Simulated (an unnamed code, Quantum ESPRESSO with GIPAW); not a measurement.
# From a field gradient to a quadrupolar line: 17O in CO2

A plane-wave PAW calculation (PBEsol, the unnamed code) gives this electric field gradient, in 10²¹ V/m² and Cartesian axes, at one O site of CO2 (atom 1; bound to C; site symmetry 1):

```
      3.3729        4.0438       -3.3566
      4.0438       -1.3188       -2.0014
     -3.3566       -2.0014       -2.0542
```

17O has spin 5/2, Q = -0.02558 barn and |γ|/2π = 5.7742 MHz/T. The cell is the R-3c form of a database entry, atoms relaxed, static and at 0 K. The PAW files were made for PBE.

**Task.** Find C_Q, η_Q and ν_Q, and the shift and width of the central transition under fast MAS at 9.4 T and 16.4 T.

1. The tensor is symmetric and traceless. Its eigenvalues, ordered by size, are V_xx = -3.6077, V_yy = -3.7217 and V_zz = 7.3293.

2. η_Q = (V_xx − V_yy)/V_zz = 0.016.

3. C_Q = eQV_zz/h. One unit of 10²¹ V/m² with one barn gives 24.18 MHz, so C_Q = 24.18 × −0.02558 × 7.3293 = -4.533 MHz. A spectrum shows its size, not its sign.

4. ν_Q = 3C_Q/[2I(2I−1)] = 0.680 MHz in size, and P_Q = |C_Q|√(1 + η²/3) = 4.534 MHz.

5. The resonances lie at ν0 = 54.28 and 94.70 MHz, so ν_Q/ν0 is 0.013 at most and second order holds. The centre of gravity moves by δ_Q = −(3/40)(P_Q/ν0)² F × 10⁶ ppm, with F = [I(I+1) − 3/4]/[I²(2I−1)²] = 0.08: -41.9 ppm at 9.4 T and -13.8 ppm at 16.4 T.

6. Summing the second-order term over orientations gives a full width of 90.1 ppm (4.9 kHz) and 29.6 ppm (2.8 kHz). In ppm both fall as 1/B²: (9.4/16.4)² = 0.329. The spinning rate must pass the static width for this shape to show cleanly.

Cost of the run (unnamed code, SCF and fields at the nuclei, PBEsol, CO2, 24 atoms, k-mesh 3×3×3, cutoff 420 eV): 4 s of wall time on 4 threads of Arm Neoverse V1, shared host.

[Banner, clock, file and message-heading lines were taken out of the pw.x and gipaw.x logs.]

[Logs are printed without paths, hosts, clocks, repeated set-up lines and the standing remarks that a program may print on its own settings, such as how far it seeks lower states.]

[Hosts, paths, dates, database ids (printed as entryN), source tags and the programs' standing remarks are cut or masked in the printed files.]

[This study's Quantum ESPRESSO runs used a patched development version (8.0dev).]
